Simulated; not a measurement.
# Phonons of CaF2 (Fluorite, Fm-3m) against volume, part 2 of 3

Wanted: Grüneisen parameters and pressure coefficients of the modes of CaF2 (Fluorite, Fm-3m).

DFT PBE, scalar-relativistic, plane waves, PAW; PAW set soft_1.

So far. Step 3 (Tight relaxation): The forces vanish by symmetry and the pressure is 0.001 GPa, within the tolerances set. The cell now holds 13.95 Å³/atom.

### Step 4. Modes at rest

The modes at rest are the reference of the series, and the response to a field gives the dielectric tensor and the Born charges.

Contents of input.yaml:

```yaml
crystal:
  lattice:
    - [0.0, 2.7555104127, 2.7555104127]
    - [2.7555104127, 0.0, 2.7555104127]
    - [2.7555104127, 2.7555104127, 0.0]
  atoms:
    - { symbol: F, position: [0.25, 0.25, 0.25] }
    - { symbol: F, position: [0.75, 0.75, 0.75] }
    - { symbol: Ca, position: [0.0, 0.0, 0.0] }
kpoints:
  mp_grid: { grid: [8, 8, 8] }
hamiltonian:
  xc: pbe
  pseudopotentials: { kind: paw, paw: { folder: soft_1 } }
scf:
  occupations: { method: fixed }
output:
  eigenvalues: true
phonons:
  method: dfpt
  dielectric: true
  rigid_motions: translations
  raman: true
```

Run with:

```sh
> dft run input.yaml --threads 4 --pin off --max-ram 10240MiB --backend cpu --events-out ev --progress --plain --runs-dir out
```

Numbers of over 12 decimals in the logs are rounded to 6 here.

Output:

```text
[...]
Crystal: 3 atoms, lattice volume = 41.844 Å³
Basis set: ecut = 420 eV, 869 PW (Γ), exchange–correlation on 54×54×54 points (8 copies of the dense FFT grid, shifted against one another)
Bands: 16, of which v1, the nominal top of the filled ones, is band 12 counted from 1 (11 counted from 0)
Symmetry: 48 space group operations
k-points: 95 of 512 (irreducible under 4 space group operations, time reversal used)
[...]
SCF iter   1: F=—  HF=-3442.810233 eV  |F-HF|=—  |Δ(HF+E_count)|=         —  Δρ=1.58e-1  dr2=1.03e1  ethr=3.10e-3  ⟨swp⟩=4.6  Hψ=7720  notcnv=0  defer=152
[...]
SCF iter   9: F=-3439.819171 eV  HF=-3439.819171 eV  |F-HF|=5.82e-11  |Δ(HF+E_count)|=  1.82e-10  Δρ=3.43e-7  dr2=6.39e-11  ethr=1.00e-12  ⟨swp⟩=8.0  Hψ=9864  notcnv=0
SCF 1 converged in 9 iterations: F = -3439.819171 eV  dr2 = 6.39e-11
[...]
DFPT response loops at Γ: preconditioner auto → none (the input reference at scf.mixing.eps_inf says where Resta's filter doesn't serve); β = 0.50; Broyden in place of MSR1
── the response to a field inside a basis, on 8×8×8 k-points: an SCF that follows is theirs, and a resumed run solves both again ──
Bands: 13, of which v1, the nominal top of the filled ones, is band 12 counted from 1 (11 counted from 0)
k-points: 60 of 512 (irreducible under 12 space group operations)
[...]
Eigensolver: Dense (60 Hₖ)
SCF iter   1: F=—  HF=-3439.817531 eV  |F-HF|=—  |Δ(HF+E_count)|=         —  Δρ=2.98e-4  dr2=6.87e-6  ethr=1.00e-1
[...]
SCF iter   6: F=-3439.817533 eV  HF=-3439.817533 eV  |F-HF|=4.55e-13  |Δ(HF+E_count)|=  2.52e-10  Δρ=4.11e-8  dr2=4.41e-13  ethr=1.00e-12
SCF 1 converged in 6 iterations: F = -3439.817533 eV  dr2 = 4.41e-13
[...]
SCF converged after 9 iterations
Free energy (F): -3439.819171 eV
[...]
Internal energy: -3439.819171 eV  (E = F + TS)
E sigma→0 (E₀):  -3439.819171 eV
Fermi energy:    3.077473 eV
[...]
--- Band table (eV; the first three rows and the last of 95) ---
  k-point 0: bands = [... 8 lower, 1.0546, 2.8261, 2.8261, 2.8261, 10.2181, 12.1400, 12.1400, 14.0898]
  k-point 1: bands = [... 8 lower, 1.1738, 2.6517, 2.7575, 2.7575, 10.6121, 12.1699, 12.1699, 13.9469]
  k-point 2: bands = [... 8 lower, 1.4552, 2.2854, 2.5817, 2.5817, 11.5112, 12.2416, 12.2416, 13.7189]
  k-point 94: bands = [... 8 lower, 2.0649, 2.0649, 2.8114, 2.9911, 11.4387, 12.6884, 12.8459, 12.8459]
--- Phonons (Γ-DFPT): 2 representative perturbations + reference, on 95 of 512 k-points (Σ response iterations 8) ---
  k mesh reduced under 4 symmetry operations, with k and −k counted as one. Each operation leaves every solved perturbation unchanged. A smaller set is not considered because the run solves the response to a homogeneous field
  ASR residual: 2.640e-4 → 0.000e0 eV/Å²; symmetrization residual: 8.185e-7 eV/Å²
  ASR residual per site (eV/Å²): 2.00e-4 2.00e-4 2.64e-4
  Γ frequencies (cm⁻¹): 0.00 0.00 0.00 228.28 228.28 228.28 305.53 305.53 305.53
  ε∞ (high-frequency dielectric tensor):
        2.263926     0.000000     0.000000
        0.000000     2.263926     0.000000
        0.000000     0.000000     2.263926
  ε⁰ (static dielectric tensor: ions relaxed, cell fixed):
        8.731285    -0.000000     0.000000
       -0.000000     8.731285    -0.000000
        0.000000    -0.000000     8.731285
  ε⁰ − ε∞ (ionic part):
        6.467359    -0.000000     0.000000
       -0.000000     6.467359    -0.000000
        0.000000    -0.000000     6.467359
  softest optical mode at Γ: 228.28 cm⁻¹; the repairs (sum rule, projections) moved no ω² at Γ by more than (1.72 cm⁻¹)²
  Born effective charges Z* (e; rows j = field, columns β = displacement):
    site 0:
        -1.18217   -0.00000    0.00000
         0.00000   -1.18217    0.00000
         0.00000   -0.00000   -1.18217
    site 1:
        -1.18217   -0.00000    0.00000
         0.00000   -1.18217    0.00000
         0.00000   -0.00000   -1.18217
    site 2:
         2.36434    0.00000   -0.00000
        -0.00000    2.36434   -0.00000
         0.00000    0.00000    2.36434
  Z* charge neutrality: 4.398e-5 e pre-enforcement
  k-mesh period / interband length: 31.2 Å / 0.86 Å = 36.33 at k = (0.0000, 0.0000, 0.0000), direct gap 7.392 eV — 14 or more, which is no proof of convergence
  Raman tensors (in the event stream and the table raman_tensors.tsv): an entry may err by 2.4e-3 Å², one of the second-order susceptibility by 1.5e-20 pm/V (basis, points and sum rule); their sum over the sites missed zero by 1.110e-16 Å² ahead of its enforcement
  optical modes at Γ without the LO–TO term, one row a degenerate level:
      ω (cm⁻¹)  modes    IR ((D/Å)²/amu)  static Raman (Å⁴/amu)  depolarisation
        228.28      3            19.8363                 0.0000               —
        305.53      3             0.0000                 2.9183           0.750
  optical modes at Γ + LO–TO along q̂ = [1.0000, 0.0000, 0.0000]:
      ω (cm⁻¹)  modes    IR ((D/Å)²/amu)  static Raman (Å⁴/amu)  depolarisation
        228.28      2            13.2242                 0.0000               —
        305.53      3             0.0000                 2.9183           0.750
        448.31      1             6.6121                 0.0000               —
  optical modes at Γ + LO–TO along q̂ = [0.0000, 1.0000, 0.0000]:
      ω (cm⁻¹)  modes    IR ((D/Å)²/amu)  static Raman (Å⁴/amu)  depolarisation
        228.28      2            13.2242                 0.0000               —
        305.53      3             0.0000                 2.9183           0.750
        448.31      1             6.6121                 0.0000               —
  optical modes at Γ + LO–TO along q̂ = [0.0000, 0.0000, 1.0000]:
      ω (cm⁻¹)  modes    IR ((D/Å)²/amu)  static Raman (Å⁴/amu)  depolarisation
        228.28      2            13.2242                 0.0000               —
        305.53      3             0.0000                 2.9183           0.750
        448.31      1             6.6121                 0.0000               —
```

Run time: 76 s. Hardware: 4 threads of Arm Neoverse V1, shared host; peak memory 0.8 GiB.

Numbers from this step:

| Quantity | Value |
| --- | --- |
| sum-rule residual before enforcement | 2.64e-4 eV/Å² |
| miss of the charge sum rule | 4.40e-5 e |
| point group | m-3m |
| highest optical mode at the zone centre (no LO-TO term) | 305.5 cm⁻¹ |
| lowest optical zone-centre mode | 228.3 cm⁻¹ |
| mean high-frequency dielectric constant | 2.264 |
| largest Born charge (third of the trace) | 2.364 e |
| mean static dielectric constant | 8.731 |
| top of the zone-centre spectrum with the field | 448.3 cm⁻¹ |

Without the LO-TO term. Patterns of degenerate modes are one choice out of their space. The modes at Γ (shares of kinetic energy by element, %):

```
mode  frequency (cm⁻¹)  symmetry  F %  Ca %
   1               0.0  acoustic   49    51
   2               0.0  acoustic   49    51
   3               0.0  acoustic   49    51
   4             228.3       T1u   51    49
   5             228.3       T1u   51    49
   6             228.3       T1u   51    49
   7             305.5       T2g  100     0
   8             305.5       T2g  100     0
   9             305.5       T2g  100     0
```

Displacements in mode 5 (228.3 cm⁻¹), the largest set to 1:
```
F1  -1.00  0.04  0.30
F2  -1.00  0.04  0.30
Ca3  0.95 -0.04 -0.28
```

Displacements in mode 7 (305.5 cm⁻¹), the largest set to 1:
```
F1  -1.00  0.00  0.00
F2   1.00  0.00  0.00
Ca3  0.00  0.00  0.00
```

Optical modes at the zone centre, without and with the macroscopic field of the longitudinal modes; each column is sorted by frequency, so a row need not hold one and the same mode. Modes with and without the field, by row:

```
rank among optical modes  no field (cm⁻¹)  q along (1, 0, 0) (cm⁻¹)
                       1            228.3                     228.3
                       2            228.3                     228.3
                       3            228.3                     305.5
                       4            305.5                     305.5
                       5            305.5                     305.5
                       6            305.5                     448.3
```

Born charge (rows field, columns displacement) (e), principal values of the symmetric part by kind of site:

```
atom  atoms with these values    low  middle   high   mean
  F1                        2  -1.18   -1.18  -1.18  -1.18
 Ca3                        1   2.36    2.36   2.36   2.36
```

In full for F1:

```
-1.18  0.00  0.00
 0.00 -1.18  0.00
 0.00  0.00 -1.18
```

High-frequency dielectric tensor:

```
2.26 0.00 0.00
0.00 2.26 0.00
0.00 0.00 2.26
```

Static dielectric tensor (ions relaxed, fixed cell):

```
8.73 0.00 0.00
0.00 8.73 0.00
0.00 0.00 8.73
```

Transverse modes. Infrared lines, with heights relative to the strongest:

```
position (cm⁻¹)  label  relative intensity
            228    T1u                 100
            306    T2g                 0.0
```

Activity x (w_L - w)^4 (n + 1)/w, 532 nm, 300 K; modes without the macroscopic field alone. Raman lines, with heights relative to the strongest:

```
position (cm⁻¹)  label  relative intensity
            228    T1u                 0.0
            306    T2g                 100
```

Before it was imposed, the acoustic sum rule was missed by 2.6e-4 eV/Å² and the charge sum rule by 4.4e-5 e. Small misses are needed for a sound result but don't prove that mesh and cutoff are converged. The lowest optical mode is real, 228 cm⁻¹.

### Step 5. Ground state of a member: 1.06 times the volume at rest

The cell is set to 1.06 times the volume at rest; symmetry leaves nothing else free, so this is a single point.

input.yaml, the sections that differ from step 4:

```yaml
crystal:
  lattice:
    - [0.0, 2.8095537491, 2.8095537491]
    - [2.8095537491, 0.0, 2.8095537491]
    - [2.8095537491, 2.8095537491, 0.0]
  atoms:
    - { symbol: F, position: [0.25, 0.25, 0.25] }
    - { symbol: F, position: [0.75, 0.75, 0.75] }
    - { symbol: Ca, position: [0.0, 0.0, 0.0] }
output:
  forces: true
  stress: true
  eigenvalues: true
# kpoints, hamiltonian, scf: as in step 4
# phonons: removed
```

Output:

```text
[...]
Crystal: 3 atoms, lattice volume = 44.355 Å³
Basis set: ecut = 420 eV, 893 PW (Γ), exchange–correlation on 54×54×54 points (8 copies of the dense FFT grid, shifted against one another)
Bands: 16, of which v1, the nominal top of the filled ones, is band 12 counted from 1 (11 counted from 0)
Symmetry: 48 space group operations
[...]
k-points: 29 of 512
[...]
SCF iter   1: F=—  HF=-3442.840473 eV  |F-HF|=—  |Δ(HF+E_count)|=         —  Δρ=1.59e-1  dr2=1.09e1  ethr=3.10e-3  ⟨swp⟩=4.3  Hψ=2336  notcnv=0  defer=42
[...]
SCF iter   8: F=-3439.786420 eV  HF=-3439.786420 eV  |F-HF|=5.97e-10  |Δ(HF+E_count)|=   1.81e-7  Δρ=4.22e-6  dr2=4.54e-9  ethr=4.17e-10  ⟨swp⟩=7.4  Hψ=2728  notcnv=0
SCF 1 converged in 8 iterations: F = -3439.786420 eV  dr2 = 4.54e-9
[...]
SCF converged after 8 iterations
Free energy (F): -3439.786420 eV
[...]
Internal energy: -3439.786420 eV  (E = F + TS)
E sigma→0 (E₀):  -3439.786420 eV
Fermi energy:    2.550555 eV
[...]
--- Stress (GPa, compression-positive) ---
       -3.963338       0.000000       0.000000
        0.000000      -3.963338      -0.000000
        0.000000      -0.000000      -3.963338
  P = ⅓ Tr σ = -3.9633 GPa (-39.633 kbar)
--- Band table (eV; the first three rows and the last of 29) ---
  k-point 0: bands = [... 8 lower, 0.6967, 2.3096, 2.3096, 2.3096, 9.3587, 11.3751, 11.3751, 13.1142]
  k-point 1: bands = [... 8 lower, 0.7998, 2.1465, 2.2464, 2.2464, 9.7404, 11.4000, 11.4000, 12.9834]
  k-point 2: bands = [... 8 lower, 1.0447, 1.8040, 2.0828, 2.0828, 10.6277, 11.4609, 11.4609, 12.7710]
  k-point 28: bands = [... 8 lower, 1.5987, 1.5987, 2.3090, 2.4717, 10.7168, 11.8661, 11.9669, 11.9669]
```

The job ended after 0.54 s (4 threads; peak memory 0.28 GiB; 1.7 s of CPU time).

This step gave:

- pressure: -3.963 GPa
- gap on the k-mesh: 6.808 eV
- volume per atom: 14.78 Å³

The forces vanish by symmetry, at a pressure of -3.96 GPa.

### Step 6. Zone-centre modes of the member: 1.06 times the volume at rest

The zone-centre modes follow for 1.06 times the volume at rest, with the response to a field.

input.yaml, as its differences from that of step 5:

```diff
@@ -17,4 +17,6 @@
 output:
-  forces: true
-  stress: true
   eigenvalues: true
+phonons:
+  method: dfpt
+  dielectric: true
+  rigid_motions: translations
```

Output:

```text
[...]
Crystal: 3 atoms, lattice volume = 44.355 Å³
Basis set: ecut = 420 eV, 893 PW (Γ), exchange–correlation on 54×54×54 points (8 copies of the dense FFT grid, shifted against one another)
Bands: 16, of which v1, the nominal top of the filled ones, is band 12 counted from 1 (11 counted from 0)
Symmetry: 48 space group operations
k-points: 95 of 512 (irreducible under 4 space group operations, time reversal used)
[...]
SCF iter   1: F=—  HF=-3442.840135 eV  |F-HF|=—  |Δ(HF+E_count)|=         —  Δρ=1.59e-1  dr2=1.09e1  ethr=3.10e-3  ⟨swp⟩=4.4  Hψ=7679  notcnv=0  defer=147
[...]
SCF iter   9: F=-3439.786420 eV  HF=-3439.786420 eV  |F-HF|=8.64e-12  |Δ(HF+E_count)|=  2.43e-10  Δρ=2.86e-7  dr2=1.72e-11  ethr=1.00e-12  ⟨swp⟩=8.8  Hψ=10677  notcnv=0
SCF 1 converged in 9 iterations: F = -3439.786420 eV  dr2 = 1.72e-11
[...]
SCF converged after 9 iterations
Free energy (F): -3439.786420 eV
[...]
Internal energy: -3439.786420 eV  (E = F + TS)
E sigma→0 (E₀):  -3439.786420 eV
Fermi energy:    2.550609 eV
[...]
--- Band table (eV; the first three rows and the last of 95) ---
  k-point 0: bands = [... 8 lower, 0.6968, 2.3096, 2.3096, 2.3096, 9.3587, 11.3751, 11.3751, 13.1141]
  k-point 1: bands = [... 8 lower, 0.7999, 2.1465, 2.2465, 2.2465, 9.7404, 11.3999, 11.3999, 12.9833]
  k-point 2: bands = [... 8 lower, 1.0447, 1.8040, 2.0829, 2.0829, 10.6278, 11.4608, 11.4608, 12.7710]
  k-point 94: bands = [... 8 lower, 1.5988, 1.5988, 2.3090, 2.4717, 10.7168, 11.8661, 11.9668, 11.9668]
[...]
ASR residual: 2.156e-4 → 0.000e0 eV/Å²; symmetrization residual: 2.611e-7 eV/Å²
  ASR residual per site (eV/Å²): 6.16e-5 6.16e-5 2.16e-4
  Γ frequencies (cm⁻¹): 0.00 0.00 0.00 189.89 189.89 189.89 278.70 278.70 278.70
  ε∞ (high-frequency dielectric tensor):
        2.229090    -0.000000    -0.000000
        0.000000     2.229090    -0.000000
        0.000000     0.000000     2.229090
  ε⁰ (static dielectric tensor: ions relaxed, cell fixed):
       10.977335     0.000000    -0.000000
        0.000000    10.977335    -0.000000
       -0.000000    -0.000000    10.977335
  ε⁰ − ε∞ (ionic part):
        8.748245     0.000000    -0.000000
        0.000000     8.748245    -0.000000
       -0.000000    -0.000000     8.748245
[...]
Born effective charges Z* (e; rows j = field, columns β = displacement):
    site 0:
        -1.17752    0.00000    0.00000
         0.00000   -1.17752    0.00000
         0.00000   -0.00000   -1.17752
    site 1:
        -1.17752    0.00000    0.00000
         0.00000   -1.17752    0.00000
         0.00000   -0.00000   -1.17752
    site 2:
         2.35505    0.00000    0.00000
         0.00000    2.35505   -0.00000
         0.00000    0.00000    2.35505
  Z* charge neutrality: 7.304e-5 e pre-enforcement
[...]
optical modes at Γ without the LO–TO term, one row a degenerate level:
      ω (cm⁻¹)  modes    IR ((D/Å)²/amu)
        189.89      3            19.6807
        278.70      3             0.0000
  optical modes at Γ + LO–TO along q̂ = [1.0000, 0.0000, 0.0000]:
      ω (cm⁻¹)  modes    IR ((D/Å)²/amu)
        189.89      2            13.1205
        278.70      3             0.0000
        421.40      1             6.5602
  optical modes at Γ + LO–TO along q̂ = [0.0000, 1.0000, 0.0000]:
      ω (cm⁻¹)  modes    IR ((D/Å)²/amu)
        189.89      2            13.1205
        278.70      3             0.0000
        421.40      1             6.5602
  optical modes at Γ + LO–TO along q̂ = [0.0000, 0.0000, 1.0000]:
      ω (cm⁻¹)  modes    IR ((D/Å)²/amu)
        189.89      2            13.1205
        278.70      3             0.0000
        421.40      1             6.5602
```

It took 10 s on 4 threads; peak memory 0.53 GiB; 38 s of CPU time.

Numbers from this step:

```
sum-rule residual before enforcement                    : 2.16e-4 eV/Å²
miss of the charge sum rule                             : 7.30e-5 e
highest optical mode at the zone centre (no LO-TO term) : 278.7 cm⁻¹
lowest optical zone-centre mode                         : 189.9 cm⁻¹
mean high-frequency dielectric constant                 : 2.229
largest Born charge (third of the trace)                : 2.355 e
mean static dielectric constant                         : 10.98
top of the zone-centre spectrum with the field          : 421.4 cm⁻¹
```

Without the LO-TO term. Patterns of degenerate modes are one choice out of their space. Modes at Γ, with each element's share of the kinetic energy:

```
mode  frequency (cm⁻¹)  symmetry  F %  Ca %
   1               0.0  acoustic   49    51
   2               0.0  acoustic   49    51
   3               0.0  acoustic   49    51
   4             189.9       T1u   51    49
   5             189.9       T1u   51    49
   6             189.9       T1u   51    49
   7             278.7       T2g  100     0
   8             278.7       T2g  100     0
   9             278.7       T2g  100     0
```

Transverse modes. Lines of the infrared spectrum (strongest = 100):

```
position (cm⁻¹)  label  relative intensity
            190    T1u                 100
            279    T2g                 0.0
```

Without the LO-TO term the lowest optical mode is real, 190 cm⁻¹, and the highest lies at 278.7 cm⁻¹.

Between step 4 and this run (volume ratio 1.06) the value for the highest optical mode at the zone centre (no LO-TO term) moves from 306 cm⁻¹ to 279 cm⁻¹ (-9 %).

### Step 7. Ground state of a member: 0.9 times the volume at rest

The cell is set to 0.9 times the volume at rest; symmetry leaves nothing else free, so this is a single point.

input.yaml, the sections that differ from step 6:

```yaml
crystal:
  lattice:
    - [0.0, 2.6604160526, 2.6604160526]
    - [2.6604160526, 0.0, 2.6604160526]
    - [2.6604160526, 2.6604160526, 0.0]
  atoms:
    - { symbol: F, position: [0.25, 0.25, 0.25] }
    - { symbol: F, position: [0.75, 0.75, 0.75] }
    - { symbol: Ca, position: [0.0, 0.0, 0.0] }
output:
  forces: true
  stress: true
  eigenvalues: true
# kpoints, hamiltonian, scf: as in step 6
# phonons: removed
```

Output:

```text
[...]
Crystal: 3 atoms, lattice volume = 37.660 Å³
Basis set: ecut = 420 eV, 725 PW (Γ), exchange–correlation on 54×54×54 points (8 copies of the dense FFT grid, shifted against one another)
Bands: 16, of which v1, the nominal top of the filled ones, is band 12 counted from 1 (11 counted from 0)
Symmetry: 48 space group operations
[...]
k-points: 29 of 512
[...]
--- Band table (eV; the first three rows and the last of 29) ---
  k-point 0: bands = [... 8 lower, 1.7623, 3.8585, 3.8585, 3.8585, 11.9079, 13.5970, 13.5970, 15.9843]
  k-point 1: bands = [... 8 lower, 1.9158, 3.6628, 3.7792, 3.7792, 12.3220, 13.6383, 13.6383, 15.8159]
  k-point 2: bands = [... 8 lower, 2.2782, 3.2518, 3.5805, 3.5805, 13.2290, 13.7338, 13.7338, 15.5584]
  k-point 28: bands = [... 8 lower, 3.0029, 3.0029, 3.8092, 4.0245, 12.8250, 14.2634, 14.5495, 14.5495]
[key lines of the parts left out:]
SCF converged after 8 iterations
Free energy (F): -3439.696492 eV
Fermi energy:    4.126448 eV
P = ⅓ Tr σ = 10.3337 GPa (103.337 kbar)
```

Elapsed: 0.57 s, on 4 threads; peak memory 0.27 GiB.

This step gave:

```
pressure          : 10.33 GPa
gap on the k-mesh : 7.781 eV
volume per atom   : 12.55 Å³
```

The forces vanish by symmetry, at a pressure of 10.33 GPa.

(Continued in part 3 of 3.)

[Logs are printed without paths, hosts, clocks, repeated set-up lines and the standing remarks that a program may print on its own settings, such as how far it seeks lower states.]

[Hosts, paths, dates, database ids (printed as entryN), source tags and the programs' standing remarks are cut or masked in the printed files.]
